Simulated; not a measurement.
# Charge state +1 of H_i (antibonding, by C) in SiC (P6_3mc)

Aim: the structure, spin and electronic states of H_i (antibonding, by C) in SiC (P6_3mc) with charge +1. The model is a cell of 108 host atoms with 1 H put in.

Method: plane-wave PAW DFT, r2SCAN; relaxation and single points of a defect supercell at fixed charge in a uniform background.

### Step 1. The starting structure

The cell holds 109 atoms: 54 Si, 54 C and 1 H. Its edges and angles: a = 9.375 Å, b = 9.375 Å, c = 15.334 Å, α = 90.0°, β = 90.0°, γ = 120.0°. It derives from SiC (space group P6_3mc). Nearest the centre at fractional (0.491, 0.509, 0.566): H109 at 0.00 Å, C59 at 1.12 Å, Si51 at 1.87 Å, Si101 at 1.87 Å, Si53 at 1.87 Å, C57 at 2.30 Å, C71 at 2.31 Å, C23 at 2.31 Å. The cell carries charge +1.

Screening for the image-charge correction: ε∞ = (7.09, 7.09, 7.35), ε0 = (10.43, 10.43, 10.95), computed on the host (DFPT, PBEsol, on the r2SCAN cell), and a cell off the functional's own equilibrium shifts the ionic part.

The relaxed host is scaled by +1.5 % along all axes; the dielectric constants are those of the unstrained host.

The cell's shortest repeat is 9.4 Å.

### Step 2. Geometry, r2SCAN

Each atom starts 0.05 Å or so off its site in a random direction: a symmetric start keeps its symmetry, and would miss off-centre moves and Jahn–Teller distortions. Forces are taken at one point at (¼, ¼, ¼). The cell holds 1 electron fewer than the neutral one, with a uniform background that keeps it neutral on the whole.

Input file qp1.relax/input.yaml:

```yaml
crystal:
  lattice:
    - [9.37453485, 0.0, 0.0]
    - [-4.68726743, 8.11858533, 0.0]
    - [0.0, 0.0, 15.33448237]
  atoms:
    - { symbol: Si, position: [0.11111111, 0.22222222, 0.8329854] }
    - { symbol: Si, position: [0.22222222, 0.11111111, 0.3329854] }
    - { symbol: Si, position: [0.22222222, 0.11111111, 0.66650102] }
[... 1 atom line left out ...]
    - { symbol: Si, position: [0.0, 0.0, 0.49972248] }
[... 3 atom lines left out ...]
    - { symbol: C, position: [0.11111111, 0.22222222, 0.70799668] }
[... 1 atom line left out ...]
    - { symbol: C, position: [0.22222222, 0.11111111, 0.54152848] }
[... 2 atom lines left out ...]
    - { symbol: Si, position: [0.22222222, 0.44444444, 0.3329854] }
    - { symbol: Si, position: [0.22222222, 0.44444444, 0.66650102] }
[... 1 atom line left out ...]
    - { symbol: Si, position: [0.0, 0.33333333, 0.49972248] }
[... 3 atom lines left out ...]
    - { symbol: C, position: [0.11111111, 0.55555556, 0.70799668] }
[... 1 atom line left out ...]
    - { symbol: C, position: [0.22222222, 0.44444444, 0.54152848] }
[... 3 atom lines left out ...]
    - { symbol: Si, position: [0.22222222, 0.77777778, 0.66650102] }
[... 1 atom line left out ...]
    - { symbol: Si, position: [0.0, 0.66666667, 0.49972248] }
[... 5 atom lines left out ...]
    - { symbol: C, position: [0.22222222, 0.77777778, 0.54152848] }
[... 1 atom line left out ...]
    - { symbol: Si, position: [0.44444444, 0.22222222, 0.8329854] }
[... 1 atom line left out ...]
    - { symbol: Si, position: [0.55555556, 0.11111111, 0.66650102] }
[... 1 atom line left out ...]
    - { symbol: Si, position: [0.33333333, 0.0, 0.49972248] }
[... 3 atom lines left out ...]
    - { symbol: C, position: [0.44444444, 0.22222222, 0.70799668] }
[... 1 atom line left out ...]
    - { symbol: C, position: [0.55555556, 0.11111111, 0.54152848] }
[... 1 atom line left out ...]
    - { symbol: Si, position: [0.44444444, 0.55555556, 0.8329854] }
    - { symbol: Si, position: [0.55555556, 0.44444444, 0.3329854] }
    - { symbol: Si, position: [0.55555556, 0.44444444, 0.66650102] }
[... 1 atom line left out ...]
    - { symbol: Si, position: [0.33333333, 0.33333333, 0.49972248] }
[... 2 atom lines left out ...]
    - { symbol: C, position: [0.33333333, 0.33333333, 0.37436694] }
    - { symbol: C, position: [0.44444444, 0.55555556, 0.70799668] }
[... 1 atom line left out ...]
    - { symbol: C, position: [0.55555556, 0.44444444, 0.54152848] }
[... 2 atom lines left out ...]
    - { symbol: Si, position: [0.55555556, 0.77777778, 0.3329854] }
    - { symbol: Si, position: [0.55555556, 0.77777778, 0.66650102] }
[... 1 atom line left out ...]
    - { symbol: Si, position: [0.33333333, 0.66666667, 0.49972248] }
[... 2 atom lines left out ...]
    - { symbol: C, position: [0.33333333, 0.66666667, 0.37436694] }
    - { symbol: C, position: [0.44444444, 0.88888889, 0.70799668] }
[... 1 atom line left out ...]
    - { symbol: C, position: [0.55555556, 0.77777778, 0.54152848] }
[... 5 atom lines left out ...]
    - { symbol: Si, position: [0.66666667, 0.0, 0.49972248] }
[... 7 atom lines left out ...]
    - { symbol: Si, position: [0.77777778, 0.55555556, 0.8329854] }
[... 1 atom line left out ...]
    - { symbol: Si, position: [0.88888889, 0.44444444, 0.66650102] }
[... 1 atom line left out ...]
    - { symbol: Si, position: [0.66666667, 0.33333333, 0.49972248] }
[... 2 atom lines left out ...]
    - { symbol: C, position: [0.66666667, 0.33333333, 0.37436694] }
    - { symbol: C, position: [0.77777778, 0.55555556, 0.70799668] }
[... 1 atom line left out ...]
    - { symbol: C, position: [0.88888889, 0.44444444, 0.54152848] }
[... 2 atom lines left out ...]
    - { symbol: Si, position: [0.88888889, 0.77777778, 0.3329854] }
    - { symbol: Si, position: [0.88888889, 0.77777778, 0.66650102] }
[... 1 atom line left out ...]
    - { symbol: Si, position: [0.66666667, 0.66666667, 0.49972248] }
[... 2 atom lines left out ...]
    - { symbol: C, position: [0.66666667, 0.66666667, 0.37436694] }
    - { symbol: C, position: [0.77777778, 0.88888889, 0.70799668] }
[... 1 atom line left out ...]
    - { symbol: C, position: [0.88888889, 0.77777778, 0.54152848] }
[... 1 atom line left out ...]
    - { symbol: H, position: [0.490717, 0.509283, 0.565909] }
  host:
    repeats: [3, 3, 1]
    atoms:
      - { symbol: Si, position: [0.33333333, 0.66666667, 0.8329854] }
      - { symbol: Si, position: [0.66666667, 0.33333333, 0.3329854] }
      # ... 10 more atoms of the perfect host
total_charge: 1
basis:
  ecutwfc: 500
  xc_grid: 2
hamiltonian:
  xc: r2scan
  pseudopotentials: { kind: paw, paw: { folder: soft_1 } }
kpoints:
  mp_grid: { grid: [1, 1, 1], shift: [0.25, 0.25, 0.25] }
scf:
  occupations: { method: fixed }
  max_iter: 80
output:
  forces: true
  charged_corrections:
    epsilon: [7.09, 7.09, 7.35]
    static_epsilon: [10.43, 10.43, 10.95]
    defect_position: [0.490717, 0.509283, 0.565909]
relax:
  f_tol: 0.02
  max_steps: 80
  random_displacement: { amplitude: 0.05, seed: 6418 }
checkpoint:
  write: "../qp1.relax.run"
  compress: false
  write_wavefunctions: true
  write_every: 100000
```

Launch:

```console
$ dft run input.yaml --threads 8 --pin off --max-ram 15073MiB --backend cpu --events-out ev --progress --plain --runs-dir out
```

Numbers of over 12 decimals in the logs are rounded to 6 here.

What it wrote:

```text
[... repeated set-up lines and file paths are left out, and long positions are rounded to six places ...]
Engine: dft, aarch64-unknown-linux-gnu
Pseudopotentials: kind: paw
Pseudopotential: Si, paw, valence charge 4, recommended cutoff 500 eV (meta_gga), soft_1/Si.paw
Pseudopotential: C, paw, valence charge 4, recommended cutoff 500 eV (meta_gga), soft_1/C.paw
Pseudopotential: H, paw, valence charge 1, recommended cutoff 500 eV (meta_gga), soft_1/H.paw
Functional definition: r2SCAN
  parameter k0 = 0.174
  parameter k1 = 0.065
  parameter a1 = 4.9479
  exchange = r2scan_x(k0 = k0, k1 = k1, a1 = a1)
  correlation = r2scan_c
Crystal: 109 atoms, lattice volume = 1167.076 Å³
Basis set: ecut = 500 eV, 29623 PW (Γ), exchange–correlation on 144×144×240 points (8 copies of the dense FFT grid, shifted against one another)
Bands: 325, of which v1, the nominal top of the filled ones, is band 216 counted from 1 (215 counted from 0)
Symmetry: 1 space group operations
k-points: 1
Non-local potential: Si, projectors of the file, l = 0: 2, l = 1: 2, l = 2: 1
Non-local potential: C, projectors of the file, l = 0: 2, l = 1: 2, l = 2: 1
Non-local potential: H, projectors of the file, l = 0: 2, l = 1: 1
PAW form: soft (Blöchl's): semilocal exchange-correlation on the pseudo side does not see the compensation charge
PAW frozen core: Si, regenerated for the run's functional (the file was generated under x = pbe(κ = 0.804, μ = 0.219515), c = pbe(β = 0.066725))
PAW frozen core: C, regenerated for the run's functional (the file was generated under x = pbe(κ = 0.804, μ = 0.219515), c = pbe(β = 0.066725))
PAW one-centre angular grid: Si, 302 points (default); XC on 160 Gauss nodes
PAW one-centre angular grid: C, 302 points (default); XC on 219 of its mesh's 2255 points in the sphere
PAW one-centre angular grid: H, 302 points (default); XC on 160 Gauss nodes
Initial density: superposition of atomic densities (chi_scale 0.1, normalization cell, long waves kept (reshape's long-wave potential 0.02 eV rms))
Initial wavefunctions: pseudopotential atomic-orbital guess
Functional: x = r2scan, c = r2scan; τ floored in thin density (d = 2e-4 eV/Å³)
SCF iter   1: F=—  HF=-48210.615511 eV  |F-HF|=—  |Δ(HF+E_count)|=         —  Δρ=1.26e-1  dr2=2.34e2  dr2_τ=2.51e1  ethr=3.10e-3  ⟨swp⟩=5.0  Hψ=1109  notcnv=0  defer=105
preconditioner: auto → Resta (q_TF=auto, 2.312 Å⁻¹)  ε∞=3.9  [insulator: Δε(μ)=4.292 eV  Ē_g=13.282 eV  n_scr=244 (ndim 8)  ℏωp=22.6 eV  f_vac=0.000  ε∞_Penn≈3.9]
SCF iter   2: F=—  HF=-48152.533500 eV  |F-HF|=—  |Δ(HF+E_count)|=    5.81e1  Δρ=4.63e-2  dr2=2.33e1  dr2_τ=2.73e0  ethr=3.10e-3  ⟨swp⟩=4.0  Hψ=753  notcnv=0  defer=104
SCF iter   3: F=—  HF=-48154.413123 eV  |F-HF|=—  |Δ(HF+E_count)|=    1.88e0  Δρ=1.85e-2  dr2=2.65e0  dr2_τ=8.31e-2  ethr=3.10e-3  ⟨swp⟩=2.0  Hψ=501  notcnv=0  defer=104
SCF iter   4: F=—  HF=-48154.922080 eV  |F-HF|=—  |Δ(HF+E_count)|=   5.09e-1  Δρ=1.51e-3  dr2=1.94e-2  dr2_τ=2.52e-3  ethr=6.13e-4  ⟨swp⟩=3.0  Hψ=440  notcnv=0  defer=107
SCF iter   5: F=—  HF=-48154.927637 eV  |F-HF|=—  |Δ(HF+E_count)|=   5.56e-3  Δρ=4.57e-4  dr2=2.84e-3  dr2_τ=2.64e-4  ethr=4.49e-6  ⟨swp⟩=3.0  Hψ=442  notcnv=0  defer=107
SCF iter   6: F=—  HF=-48154.927557 eV  |F-HF|=—  |Δ(HF+E_count)|=   8.00e-5  Δρ=1.22e-4  dr2=2.06e-4  dr2_τ=2.08e-5  ethr=6.58e-7  ⟨swp⟩=2.0  Hψ=441  notcnv=0  defer=107
SCF iter   7: F=-48154.927590 eV  HF=-48154.927590 eV  |F-HF|=6.53e-7  |Δ(HF+E_count)|=   3.21e-5  Δρ=2.94e-5  dr2=9.23e-6  dr2_τ=6.99e-7  ethr=2.31e-9  ⟨swp⟩=3.0  Hψ=1198  notcnv=0
SCF 1 converged in 7 iterations: F = -48154.927590 eV  dr2 = 9.23e-6
  greatest PAW one-centre occupation: 0.666 electrons in one spin orbital (limit 2), on the C atom at site 58 (counted from 0), in its partial waves of l = 0
relax step   1: F+E_penalty+E_count = -48154.92759028 eV  Δ(F+E_penalty+E_count) = +0.000e0 eV  max|allowed force component| = 2.561e0 eV/Å  Δτ_max = 0.0000 Å  (7 SCF iters, dr2 threshold 1.00e-5 eV, accepted)
[... the SCF cycles and remarks between the steps are left out from here to the last step ...]
relax step   2: F+E_penalty+E_count = -48157.78746849 eV  Δ(F+E_penalty+E_count) = -2.860e0 eV  max|allowed force component| = 1.055e0 eV/Å  Δτ_max = 0.1250 Å  (6 SCF iters, dr2 threshold 1.00e-4 eV, accepted)
relax step   3: F+E_penalty+E_count = -48158.27877402 eV  Δ(F+E_penalty+E_count) = -4.913e-1 eV  max|allowed force component| = 5.198e0 eV/Å  Δτ_max = 0.2000 Å  (6 SCF iters, dr2 threshold 6.95e-5 eV, accepted)
relax step   4: F+E_penalty+E_count = -48158.64934524 eV  Δ(F+E_penalty+E_count) = -3.706e-1 eV  max|allowed force component| = 5.968e-1 eV/Å  Δτ_max = 0.1388 Å  (5 SCF iters, dr2 threshold 1.00e-4 eV, accepted)
relax step   5: F+E_penalty+E_count = -48158.66057877 eV  Δ(F+E_penalty+E_count) = -1.123e-2 eV  max|allowed force component| = 3.991e-1 eV/Å  Δτ_max = 0.0519 Å  (4 SCF iters, dr2 threshold 2.23e-5 eV, accepted)
relax step   6: F+E_penalty+E_count = -48158.66765738 eV  Δ(F+E_penalty+E_count) = -7.079e-3 eV  max|allowed force component| = 1.342e-1 eV/Å  Δτ_max = 0.0758 Å  (4 SCF iters, dr2 threshold 9.96e-6 eV, accepted)
relax step   7: F+E_penalty+E_count = -48158.66994053 eV  Δ(F+E_penalty+E_count) = -2.283e-3 eV  max|allowed force component| = 9.628e-2 eV/Å  Δτ_max = 0.0307 Å  (4 SCF iters, dr2 threshold 2.04e-6 eV, accepted)
relax step   8: F+E_penalty+E_count = -48158.67363624 eV  Δ(F+E_penalty+E_count) = -3.696e-3 eV  max|allowed force component| = 5.359e-2 eV/Å  Δτ_max = 0.0822 Å  (5 SCF iters, dr2 threshold 1.05e-6 eV, accepted)
relax step   9: F+E_penalty+E_count = -48158.67381909 eV  Δ(F+E_penalty+E_count) = -1.829e-4 eV  max|allowed force component| = 2.752e-2 eV/Å  Δτ_max = 0.0065 Å  (4 SCF iters, dr2 threshold 8.90e-7 eV, accepted)
SCF iter   1: F=—  HF=-48158.674457 eV  |F-HF|=—  |Δ(HF+E_count)|=         —  Δρ=1.09e-4  dr2=1.19e-4  dr2_τ=7.52e-5  ethr=2.81e-7  ⟨swp⟩=4.0  Hψ=617  notcnv=0  defer=107
SCF iter   2: F=—  HF=-48158.674468 eV  |F-HF|=—  |Δ(HF+E_count)|=   1.11e-5  Δρ=5.81e-5  dr2=3.16e-5  dr2_τ=5.30e-7  ethr=2.75e-8  ⟨swp⟩=2.0  Hψ=531  notcnv=0  defer=107
SCF iter   3: F=—  HF=-48158.673989 eV  |F-HF|=—  |Δ(HF+E_count)|=   4.79e-4  Δρ=1.01e-5  dr2=9.24e-7  dr2_τ=1.04e-7  ethr=7.32e-9  ⟨swp⟩=2.0  Hψ=437  notcnv=0  defer=104
SCF iter   4: F=-48158.673990 eV  HF=-48158.673990 eV  |F-HF|=1.58e-8  |Δ(HF+E_count)|=   2.30e-7  Δρ=2.53e-6  dr2=5.93e-8  dr2_τ=3.49e-9  ethr=2.31e-11  ⟨swp⟩=5.0  Hψ=1139  notcnv=0
SCF 10 converged in 4 iterations: F = -48158.673990 eV  dr2 = 5.93e-8
relax step  10: F+E_penalty+E_count = -48158.67398961 eV  Δ(F+E_penalty+E_count) = -1.705e-4 eV  max|allowed force component| = 9.649e-3 eV/Å  Δτ_max = 0.0044 Å  (4 SCF iters, accepted)
NSCF: frozen V_eff on 1 k-points
the band table was solved once a step of the walk had ended and its energy, with any forces and stress, was formed, with the checks that follow a solve (1704 applications of the Hamiltonian). They found nothing against the state; [...]
iter 1 solved again at ethr=1.37e-11 eV; its pass at ethr=3.10e-3 eV (dr2=5.93e-8 eV) is discarded
SCF iter   1: F=—  HF=-48158.673990 eV  |F-HF|=—  |Δ(HF+E_count)|=         —  Δρ=2.53e-6  dr2=5.93e-8  dr2_τ=3.49e-9  ethr=1.37e-11  ⟨swp⟩=1.0  Hψ=903  notcnv=0
SCF iter   2: F=-48158.673990 eV  HF=-48158.673990 eV  |F-HF|=1.02e-8  |Δ(HF+E_count)|=   1.54e-8  Δρ=1.51e-6  dr2=1.99e-8  dr2_τ=5.11e-10  ethr=1.37e-11  ⟨swp⟩=3.0  Hψ=761  notcnv=0
SCF 11 converged in 2 iterations: F = -48158.673990 eV  dr2 = 1.99e-8
NSCF: frozen V_eff on 1 k-points
the band table was solved once a step of the walk had ended and its energy, with any forces and stress, was formed, with the checks that follow a solve (1054 applications of the Hamiltonian). They found nothing against the state; [...]
SCF converged after 2 iterations
Free energy (F): -48158.673990 eV
Harris-Foulkes:  -48158.673990 eV  (|F-HF|=1.02e-8)
Internal energy: -48158.673990 eV  (E = F + TS)
E sigma→0 (E₀):  -48158.673990 eV
Fermi energy:    8.592110 eV
--- Per-component energies (eV) ---
  E_band       = 1174.462601
  E_kinetic    = 7082.034147
  E_local      = -5287.150819  (includes V_loc(G=0)·N_el)
  E_nonlocal   = 2352.221119
  E_hartree    = 1764.357932
  E_xc         = -5433.550235
  E_vxc        = -6301.463177  (∫ρ·V_xc dr)
  E_paw        = -33463.766062  (= ΣΔE_a)
  E_vpaw       = -493.831600  (= ΣTr[D̂ρ^β])
  E_aug_tail   = 0.000746  (compensation charges beyond the density's cutoff)
  E_vtau       = 293.936279  (kinetic-family band-sum trace: ∫τ·v_τ [+ j·A + Jᵃ·Aᵃ] dr)
  E_ewald      = -15167.355641
  E_core_change = -5.465177  (= ΣΔE_core)
  E_smearing   = -0.000000  (= −TS)
  E_closure    = 0.000000  (closes the sum)
  E_deformation_potential = 17.317986  (in the stress; not in F)
  Σ components = -48158.673990   (vs F -48158.673990, Δ=0.00e0)
--- Forces (eV/Å), atoms counted from 1 ---
  atom   1  Si     0.00185798     0.00049334     0.00121164
  atom   2  Si    -0.00089228    -0.00175820    -0.00163141
  [... 12 atoms left out ...]
  atom  15  Si    -0.00140824     0.00025435    -0.00532370
  [... 7 atoms left out ...]
  atom  23  C      0.00066267    -0.00079389     0.00103807
  [... 27 atoms left out ...]
  atom  51  Si    -0.00034196    -0.00009322     0.00033402
  [... 1 atom left out ...]
  atom  53  Si    -0.00905450    -0.00572825    -0.00336304
  [... 3 atoms left out ...]
  atom  57  C      0.00007727    -0.00094332    -0.00199068
  [... 1 atom left out ...]
  atom  59  C     -0.00381183     0.00968910     0.00457025
  [... 3 atoms left out ...]
  atom  63  Si    -0.00118869     0.00244071    -0.00319992
  [... 7 atoms left out ...]
  atom  71  C      0.00111490    -0.00061530     0.00024137
  [... 29 atoms left out ...]
  atom 101  Si    -0.00011438     0.00345084    -0.00110950
  [... 7 atoms left out ...]
  atom 109  H      0.00315918    -0.00408025     0.00062757
  max |Σ_I F_I| component: 9.40e-2 eV/Å
--- Charged-cell corrections in eV (Makov–Payne, q = +1.000 e, ε = [10.430, 10.430, 10.950]) ---
  F (periodic)     = -48158.673990  (uncorrected; the corrections below are reported, never added to it)
  E_corr1          = +0.164062  (monopole, q²α_M/2ε̄L, of the cell on which ε is isotropic)
  F Makov-Payne    = -48158.509928  (F + E_corr1; no measured alignment; for a localised charge, not one spread in a band: unchecked)
  no potential alignment in this run, which stands beside a crystal: run the host's input off dft write-host-input, and read the two finished runs by dft place-levels (neither reads a slab, a wire or a sheet, whose cell leaves a vacuum)
--- Band table (eV) ---
  k-point 0: bands = ["-7.0061", "-6.4934", "-6.3219", "-6.1634", [... 317 left out ...] "17.2213", "17.2800", "17.2986", "17.3533"]
--- Relaxed structure (10 steps of the walk, 10 accepted, 0 SCFs on fresh bases) ---
  F+E_penalty+E_count = -48158.67398961 eV   max|allowed force component| = 9.649e-3 eV/Å
  atoms:
    - { symbol: Si, position: [0.112055, 0.221821, 0.833628] }
    - { symbol: Si, position: [0.221325, 0.110044, 0.331589] }
    [... 12 atoms left out ...]
    - { symbol: Si, position: [0.222152, 0.443530, 0.667281] }
    [... 7 atoms left out ...]
    - { symbol: C, position: [0.221396, 0.443391, 0.541246] }
    [... 27 atoms left out ...]
    - { symbol: Si, position: [0.557863, 0.443828, 0.672004] }
    [... 1 atom left out ...]
    - { symbol: Si, position: [0.316576, 0.319679, 0.496109] }
    [... 3 atoms left out ...]
    - { symbol: C, position: [0.445541, 0.555377, 0.708318] }
    [... 1 atom left out ...]
    - { symbol: C, position: [0.555786, 0.447884, 0.544866] }
    [... 3 atoms left out ...]
    - { symbol: Si, position: [0.557277, 0.778698, 0.667217] }
    [... 7 atoms left out ...]
    - { symbol: C, position: [0.557367, 0.779231, 0.541306] }
    [... 29 atoms left out ...]
    - { symbol: Si, position: [0.680181, 0.682510, 0.496799] }
    [... 7 atoms left out ...]
    - { symbol: H, position: [0.481994, 0.511176, 0.545187] }
```

The job ended after 2.3 min (8 threads of Arm Neoverse V2, shared host; peak memory 3.1 GiB).

Relaxation path:

| step | energy less that of the first step (eV) | largest force component (eV/Å) |
| --- | --- | --- |
| 1 | 0.0000 | 2.5607 |
| 2 | -2.8599 | 1.0546 |
| 3 | -3.3512 | 5.1984 |
| 4 | -3.7218 | 0.5968 |
| 5 | -3.7330 | 0.3991 |
| 6 | -3.7401 | 0.1342 |
| 7 | -3.7424 | 0.0963 |
| 8 | -3.7460 | 0.0536 |
| 9 | -3.7462 | 0.0275 |
| 10 | -3.7464 | 0.0096 |

The atoms that moved most (Å, from the sites as typed, ahead of the random displacement, the mean shift of all atoms taken out):

| atom | dx | dy | dz | length |
| --- | --- | --- | --- | --- |
| H109 | -0.093 | 0.013 | -0.316 | 0.330 |
| Si53 | -0.096 | -0.113 | -0.054 | 0.158 |
| Si101 | 0.050 | 0.126 | -0.043 | 0.142 |
| Si51 | 0.022 | -0.008 | 0.086 | 0.089 |
| C59 | -0.016 | 0.025 | 0.053 | 0.061 |
| C107 | 0.024 | 0.019 | 0.013 | 0.034 |
| C11 | -0.002 | -0.028 | 0.012 | 0.031 |
| C95 | -0.029 | 0.008 | 0.005 | 0.031 |

The largest force component ends at 0.0096 eV/Å, within the tolerance of 0.02 eV/Å. The energy fell by 3.75 eV, counted from the randomly displaced start.

Neighbours of H109 at the end:

| atom | distance (Å) |
| --- | --- |
| C59 | 1.114 |
| Si53 | 1.847 |
| Si101 | 1.897 |
| C23 | 2.196 |
| C71 | 2.245 |
| Si51 | 2.266 |
| Si65 | 2.577 |
| C57 | 2.586 |

(Continued in part 2 of 2.)

[Logs are printed without paths, hosts, clocks, repeated set-up lines and the standing remarks that a program may print on its own settings, such as how far it seeks lower states.]

[Hosts, paths, dates, database ids (printed as entryN), source tags and the programs' standing remarks are cut or masked in the printed files.]

[A defect's name tells the site on which it was built; relaxed atoms can leave that site.]

[For some hosts the program warned that the k-mesh of the response run may be too coarse for force constants and the static dielectric constant; such warnings are not shown here.]
